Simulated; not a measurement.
In doubt: masses and optical values from hybrid runs of this build are listed as unsure (in some of the runs), which bears on the screening that GW takes from such a start.

Mg2Ge (Fm-3m), computed twice by G0W0.

The database entry behind the starting cell differs from later determinations by our own check (0.1 to 0.3 % short, probably kX units), so it need not match the best structure at ambient conditions.

Symmetry: Fm-3m, No. 225, cubic system. The conventional cell has a = 6.378 Å, b = 6.378 Å, c = 6.378 Å, α = 90.00°, β = 90.00°, γ = 90.00°. Nearest to Mg lie 4 Ge at 2.76 Å. Ge has 8 Mg at 2.76 Å nearest. Farther neighbours are not listed.

```xyz
3
Lattice="0.0000 3.1890 3.1890 3.1890 0.0000 3.1890 3.1890 3.1890 0.0000" Properties=species:S:1:pos:R:3 pbc="T T T"
Mg    1.5945    1.5945    1.5945
Mg    4.7835    4.7835    4.7835
Ge    0.0000    0.0000    0.0000
```

The cell and positions come from the Crystallography Open Database and are kept as given unless a step says otherwise.

The first (start PBE, 4×4×4 mesh, 193 empty bands, screening to 120 eV, PAW set soft_1 files; 1 × NVIDIA GB200 (shared by 2 runs) with 24 threads of Arm Neoverse V2, shared host) gave, on its mesh: starting gap 0.11 eV, G0W0 gap 0.46 eV, RPA ε∞ (mean) 37.80, 2.6 s.

The second gave: starting gap 1.15 eV, G0W0 gap 0.78 eV, RPA ε∞ (mean) 15.71, 7.4 s.

Q: What was changed in the input? Choose among start, files, mesh, bands and cutoff, frequency model or another key.

Changed: start from PBE to PBE0. A jump of this size in the start, with ε∞ moving the other way, marks another functional. Other changes could give like numbers; this is the one that was made.

Limits: not at the basis limit; mesh may overstate the screening; no spin-orbit coupling; coarse k mesh.

[Paths, hosts, dates, memory and timing lines, banners, echoed tables and standing remarks are left out of the program output.]

[Logs are printed without paths, hosts, clocks, repeated set-up lines and the standing remarks that a program may print on its own settings, such as how far it seeks lower states.]

[Runs of the session that timed out or met a known fault of the program may be left out.]

[Cells called generated may have been cut or substituted from an entry of the Crystallography Open Database or the Materials Project.]

[Hosts, paths, dates, database ids (printed as entryN), source tags and the programs' standing remarks are cut or masked in the printed files.]
